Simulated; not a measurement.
# CuS2 (model structure): what the settings do to the optical spectrum

How far do the settings move the optical read-outs of CuS2 (model structure)? The structure is a model built here, which may or may not match a known phase.

Method: DFT, PBE, plane-wave PAW, default files, scalar-relativistic, independent-particle optical response without local fields.

Most raw output is cut from this account.

## Step 1: Set-up

The cell holds 6 atoms: 2 Cu and 4 S. Its edges and angles: a = 3.576 Å, b = 5.498 Å, c = 34.276 Å, α = 90.0°, β = 90.0°, γ = 90.0°. All O replaced by S in a single layer of CuO2. Vacuum lies along c. The height across the vacuum is the one that the program set for its solve, not the one typed.

## Step 2: Relaxation

Spectra hang on bond lengths, so the cell is first brought to its minimum.

This step: DFT, PBE, plane-wave PAW, default files, scalar-relativistic, relaxation.

Contents of input.yaml:

```yaml
crystal:
  lattice:
    - [3.57648434, 0.0, 0.0]
    - [0.0, 5.49837993, 0.0]
    - [0.0, 0.0, 20.13762492]
  atoms:
    - { symbol: Cu, position: [0.0, 0.0, 0.55420963] }
    - { symbol: Cu, position: [0.5, 0.5, 0.44579037] }
    - { symbol: S, position: [0.0, 0.5, 0.52553022] }
    - { symbol: S, position: [0.0, 0.5, 0.36994849] }
    - { symbol: S, position: [0.5, 0.0, 0.47446978] }
    - { symbol: S, position: [0.5, 0.0, 0.63005151] }
  periodic: [true, true, false]
kpoints:
  mp_grid: { grid: [8, 5, 1] }
scf:
  occupations: { method: fermi_dirac, width: 0.05 }
hamiltonian:
  xc: pbe
  pseudopotentials: { kind: paw }
output:
  forces: true
  stress: true
relax:
  f_tol: 0.02
  max_steps: 50
  cell: {}
```

Launch:

```console
$ dft run input.yaml --threads 4 --pin off --max-ram 8192MiB --backend cpu --events-out ev --progress --plain --runs-dir out
```

Run time: 70 s. Hardware: 4 threads of Intel Xeon Platinum 8259CL at 2.50GHz (Skylake/Cascade Lake), shared host; peak memory 1.2 GiB; 4.2 min of CPU time.

With the open boundary the program solves in a cell lengthened to 34.3 Å along the normal; volumes below are of that cell.

Step by step:

```
step  energy less that of the first step (eV)  largest force component (eV/Å)  volume (Å³)
   1                                   0.0000                          1.3503       674.03
   2                                  -0.6616                          0.6059       645.43
   3                                  -0.7943                          0.3654       607.65
   4                                  -0.8391                          0.1386       597.38
   5                                  -0.8418                          0.0358       595.48
   6                                  -0.8428                          0.0254       597.92
   7                                  -0.8429                          0.0056       598.25
   8                                  -0.8429                          0.0018       597.74
  9*                                  -0.8404                          0.0018       597.74
```

Relaxation steps marked * repeat the geometry before them on a plane-wave basis chosen anew for their cell, so energy and pressure can jump there.

Forces are held to the 8 operations that the run works with; a distortion that breaks them can't arise in this run.

```
cell as run  before  after  change
      a (Å)   3.576  3.401  -4.9 %
      b (Å)   5.498  5.128  -6.7 %
```

The atoms that moved most (Å, along periodic axes as changes of fractional coordinates times the final cell, across vacuum about the mean position):

```
atom     dx     dy      dz  length
  S6  0.000  0.000  -0.240   0.240
  S4  0.000  0.000   0.240   0.240
 Cu1  0.000  0.000  -0.150   0.150
 Cu2  0.000  0.000   0.150   0.150
  S3  0.000  0.000   0.017   0.017
  S5  0.000  0.000  -0.017   0.017
```

Final coordinates:

```xyz
6
Lattice="3.4007 0.0000 0.0000 0.0000 5.1281 0.0000 0.0000 0.0000 34.2757" Properties=species:S:1:pos:R:3
Cu    0.0000    0.0000   11.0106
Cu    1.7003    2.5641    9.1270
S     0.0000    2.5641   10.6004
S     0.0000    2.5641    7.6899
S     1.7003    0.0000    9.5372
S     1.7003    0.0000   12.4477
```

The relaxation ends with a largest force component of 0.0018 eV/Å.

## Step 3: Spectrum

The spectrum is a sum over vertical transitions between filled and empty bands at the fixed density, so many empty bands are needed.

This step: DFT, PBE, plane-wave PAW, default files, scalar-relativistic, independent-particle optical response without local fields.

Contents of input.yaml:

```yaml
crystal:
  lattice:
    - [3.4006791775, 0.0, 0.0]
    - [0.0, 5.1281390153, 0.0]
    - [0.0, 0.0, 19.76]
  atoms:
    - { symbol: Cu, position: [0.0, 0.0, 0.5476612793] }
    - { symbol: Cu, position: [0.5, 0.5, 0.4523387207] }
    - { symbol: S, position: [0.0, 0.5, 0.5269020109] }
    - { symbol: S, position: [0.0, 0.5, 0.3796115027] }
    - { symbol: S, position: [0.5, 0.0, 0.4730979891] }
    - { symbol: S, position: [0.5, 0.0, 0.6203884973] }
kpoints:
  mp_grid: { grid: [10, 7, 1] }
scf:
  occupations: { method: fermi_dirac, width: 0.1 }
hamiltonian:
  xc: pbe
  pseudopotentials: { kind: paw }
output:
  optics:
    e_range: [0, 10]
    de: 0.05
    sigma: 0.1
    drude_damping: 0.05
    nscf_kmesh: { grid: [14, 10, 1] }
    bands: { spectra_wanted_up_to: 10 }
```

Run time: 1.7 min. Hardware: 4 threads; peak memory 2.1 GiB.

Numbers from this step:

| Quantity | Value |
| --- | --- |
| strongest absorbance peak | 1.513 eV |
| peak absorbance | 24.56 % |
| bands summed | 76 |
| spectra valid up to | 14.85 eV |
| program's estimate of the k-sum error in Im epsilon | 0.08 % |
| electrons in the f-sum | 26.81 |

The absorbance of the free sheet has structure finer than the step of the table below, so its rows give means over 0.5 eV, whole bins alone (the curve runs from 0.3 to 10 eV). Peaks (eV: height): E ∥ x 1.50: 24.5, 7.10: 17.1, 8.25: 22.1; E ∥ y 0.85: 15.6, 6.00: 7.65, 8.20: 10.2, 9.55: 13.9.

Table of absorbance of the free sheet by photon energy; means over each step:

```
photon energy (eV)  E ∥ x (%)  E ∥ y (%)
               1.0       14.7       14.6
               1.5       20.4       6.64
               2.0       10.2       3.56
               2.5       4.99       2.10
               3.0       2.90       1.43
               3.5       2.86       1.43
               4.0       2.38       1.82
               4.5       1.14       1.69
               5.0       2.11       1.32
               5.5       3.20       4.28
               6.0       4.04       7.12
               6.5       5.95       6.78
               7.0       14.6       6.38
               7.5       14.8       7.89
               8.0       15.7       9.19
               8.5       18.3       8.27
               9.0       13.3       8.67
               9.5       11.0       12.0
```

## Step 4: Cutoff, 300 eV

Against step 3, at the same geometry, the cutoff changes.

A check of the basis size.

Changes to input.yaml since step 3:

```diff
@@ -19,2 +19,4 @@
   pseudopotentials: { kind: paw }
+basis:
+  ecutwfc: 300
 output:
```

A lower cutoff is cheaper; the question is how far the property drifts.

Run time: 65 s. Hardware: 4 threads; peak memory 1.6 GiB; 4.1 min of CPU time.

This step gave:

```
strongest absorbance peak : 1.506 eV
peak absorbance           : 24.81 %
spectra valid up to       : 14.86 eV
electrons in the f-sum    : 26.70
```

The absorbance of the free sheet, E ∥ x has structure finer than the step of the table below, so its rows give means over 0.5 eV, whole bins alone (the curve runs from 0.3 to 10 eV). Peaks (eV: height): base run 1.50: 24.5, 7.10: 17.1, 8.25: 22.1; cutoff, 300 eV 1.50: 24.8, 7.10: 16.7, 7.60: 16.3, 8.30: 21.3.

The runs together, line E ∥ x. Absorbance of the free sheet, E ∥ x against photon energy; means over each step:

```
photon energy (eV)  base run (%)  cutoff, 300 eV (%)
               1.0          14.7                14.8
               1.5          20.4                20.5
               2.0          10.2                9.88
               2.5          4.99                4.75
               3.0          2.90                2.83
               3.5          2.86                2.80
               4.0          2.38                2.39
               4.5          1.14                1.15
               5.0          2.11                1.97
               5.5          3.20                3.15
               6.0          4.04                3.94
               6.5          5.95                5.33
               7.0          14.6                14.4
               7.5          14.8                14.8
               8.0          15.7                14.9
               8.5          18.3                19.0
               9.0          13.3                13.5
               9.5          11.0                11.1
```

The strongest peak stays at 1.51 eV, in 65 % of the base run's time.

## Step 5: Biaxial strain, x +6.0 %, y +6.0 %

Deforming the cell changes overlaps and with them gaps and oscillator strengths.

Changes to input.yaml since step 4:

```diff
@@ -2,4 +2,4 @@
   lattice:
-    - [3.4006791775, 0.0, 0.0]
-    - [0.0, 5.1281390153, 0.0]
+    - [3.6047199281, 0.0, 0.0]
+    - [0.0, 5.4358273562, 0.0]
     - [0.0, 0.0, 19.76]
@@ -19,4 +19,2 @@
   pseudopotentials: { kind: paw }
-basis:
-  ecutwfc: 300
 output:
```

Elapsed: 2 min, on 4 threads; peak memory 2.2 GiB; 7.3 min of CPU time.

Numbers from this step:

```
strongest absorbance peak : 1.330 eV
peak absorbance           : 25.99 %
bands summed              : 78
spectra valid up to       : 15.17 eV
electrons in the f-sum    : 26.35
```

The atoms keep their fractional positions in the strained cell; they aren't relaxed.

The absorbance of the free sheet, E ∥ x has structure finer than the step of the table below, so its rows give means over 0.25 eV, whole bins alone (the curve runs from 0.3 to 10 eV). Peaks (eV: height): base run 1.500: 24.5, 7.100: 17.1, 8.250: 22.1; biaxial strain, x +6.0 %, y +6.0 % 1.350: 25.8, 7.950: 22.1, 8.450: 14.6.

The runs together, line E ∥ x. Table of absorbance of the free sheet, E ∥ x by photon energy; means over each step:

```
photon energy (eV)  base run (%)  biaxial strain, x +6.0 %, y +6.0 % (%)
              0.50          2.93                                    5.07
              0.75          9.83                                    11.1
              1.00          15.1                                    12.7
              1.25          16.5                                    22.0
              1.50          22.6                                    16.0
              1.75          17.1                                    6.71
              2.00          8.82                                    4.24
              2.25          7.15                                    3.34
              2.50          4.78                                    2.86
              2.75          3.48                                    2.64
              3.00          2.87                                    2.68
              3.25          2.71                                    2.66
              3.50          2.87                                    1.87
              3.75          2.89                                    1.24
              4.00          2.50                                   0.758
              4.25          1.59                                   0.891
              4.50          1.09                                    2.14
              4.75         0.937                                    2.47
              5.00          2.07                                    2.97
              5.25          3.33                                    2.69
              5.50          3.06                                    1.74
              5.75          3.79                                    2.85
              6.00          4.08                                    4.54
              6.25          3.37                                    7.89
              6.50          4.78                                    13.7
              6.75          11.8                                    14.7
              7.00          15.4                                    14.8
              7.25          14.4                                    12.9
              7.50          15.3                                    14.8
              7.75          14.3                                    15.8
              8.00          14.5                                    18.2
              8.25          20.7                                    12.1
              8.50          18.5                                    14.1
              8.75          14.1                                    12.8
              9.00          13.0                                    11.2
              9.25          13.6                                    9.95
              9.50          10.9                                    9.14
              9.75          9.06                                    7.99
```

The strongest peak goes from 1.51 to 1.33 eV, at about the same cost.

## Step 6: Another setting tried

In this try the input is made faulty on purpose, to show what that does.

Changes to input.yaml since step 5:

```diff
@@ -2,4 +2,4 @@
   lattice:
-    - [3.6047199281, 0.0, 0.0]
-    - [0.0, 5.4358273562, 0.0]
+    - [3.4006791775, 0.0, 0.0]
+    - [0.0, 5.1281390153, 0.0]
     - [0.0, 0.0, 19.76]
@@ -16,2 +16,3 @@
   occupations: { method: fermi_dirac, width: 0.1 }
+  max_iter: 60
 hamiltonian:
@@ -23,5 +24,6 @@
     de: 0.05
-    sigma: 0.1
+    sigma: 0.05
     drude_damping: 0.05
-    nscf_kmesh: { grid: [14, 10, 1] }
+    nscf_kmesh: { grid: [5, 3, 1] }
     bands: { spectra_wanted_up_to: 10 }
+    kdotp_interpolation: "off"
```

It took 18 s on 4 threads; peak memory 0.87 GiB; 67 s of CPU time.

The run finished. A setting was moved off its sound value on purpose, so it serves as a test and not as the result.

The fault put into the input: a coarse mesh summed at its points with narrow lines (output.optics.kdotp_interpolation = "off", output.optics.nscf_kmesh.grid = [5, 3, 1] and output.optics.sigma = 0.05).

The cure is to go back to the base run's input.

The absorbance of the free sheet, E ∥ x has structure finer than the step of the table below, so its rows give means over 0.5 eV, whole bins alone (the curve runs from 0.3 to 10 eV). Peaks (eV: height): sound run 1.50: 24.5, 7.10: 17.1, 8.25: 22.1; this run 0.95: 37.9, 1.35: 45.6, 1.55: 29.4, 1.75: 36.1, 6.90: 40.2, 8.00: 33.1, 8.35: 30.3.

The runs together, line E ∥ x. The absorbance of the free sheet, E ∥ x by photon energy; means over each step:

```
photon energy (eV)  sound run (%)  this run (%)
               1.0           14.7          9.69
               1.5           20.4          22.4
               2.0           10.2          9.54
               2.5           4.99          4.59
               3.0           2.90          1.17
               3.5           2.86          3.42
               4.0           2.38          2.63
               4.5           1.14          1.18
               5.0           2.11          1.86
               5.5           3.20          3.04
               6.0           4.04          6.00
               6.5           5.95          6.11
               7.0           14.6          12.3
               7.5           14.8          10.4
               8.0           15.7          13.5
               8.5           18.3          20.0
               9.0           13.3          11.6
               9.5           11.0          10.2
```

## Step 7: Uniaxial strain, x +6.0 %

Changes to input.yaml since step 6:

```diff
@@ -2,3 +2,3 @@
   lattice:
-    - [3.4006791775, 0.0, 0.0]
+    - [3.6047199281, 0.0, 0.0]
     - [0.0, 5.1281390153, 0.0]
@@ -16,3 +16,2 @@
   occupations: { method: fermi_dirac, width: 0.1 }
-  max_iter: 60
 hamiltonian:
@@ -24,6 +23,5 @@
     de: 0.05
-    sigma: 0.05
+    sigma: 0.1
     drude_damping: 0.05
-    nscf_kmesh: { grid: [5, 3, 1] }
+    nscf_kmesh: { grid: [14, 10, 1] }
     bands: { spectra_wanted_up_to: 10 }
-    kdotp_interpolation: "off"
```

Elapsed: 1.8 min, on 4 threads; peak memory 2.2 GiB.

Numbers from this step:

```
strongest absorbance peak                           : 1.310 eV
peak absorbance                                     : 26.62 %
bands summed                                        : 76
spectra valid up to                                 : 14.46 eV
program's estimate of the k-sum error in Im epsilon : 0.07 %
electrons in the f-sum                              : 26.40
```

The atoms keep their fractional positions in the strained cell; they aren't relaxed.

(Continued in part 2 of 2.)

[Logs are printed without paths, hosts, clocks, repeated set-up lines and the standing remarks that a program may print on its own settings, such as how far it seeks lower states.]

[Hosts, paths, dates, database ids (printed as entryN), source tags and the programs' standing remarks are cut or masked in the printed files.]
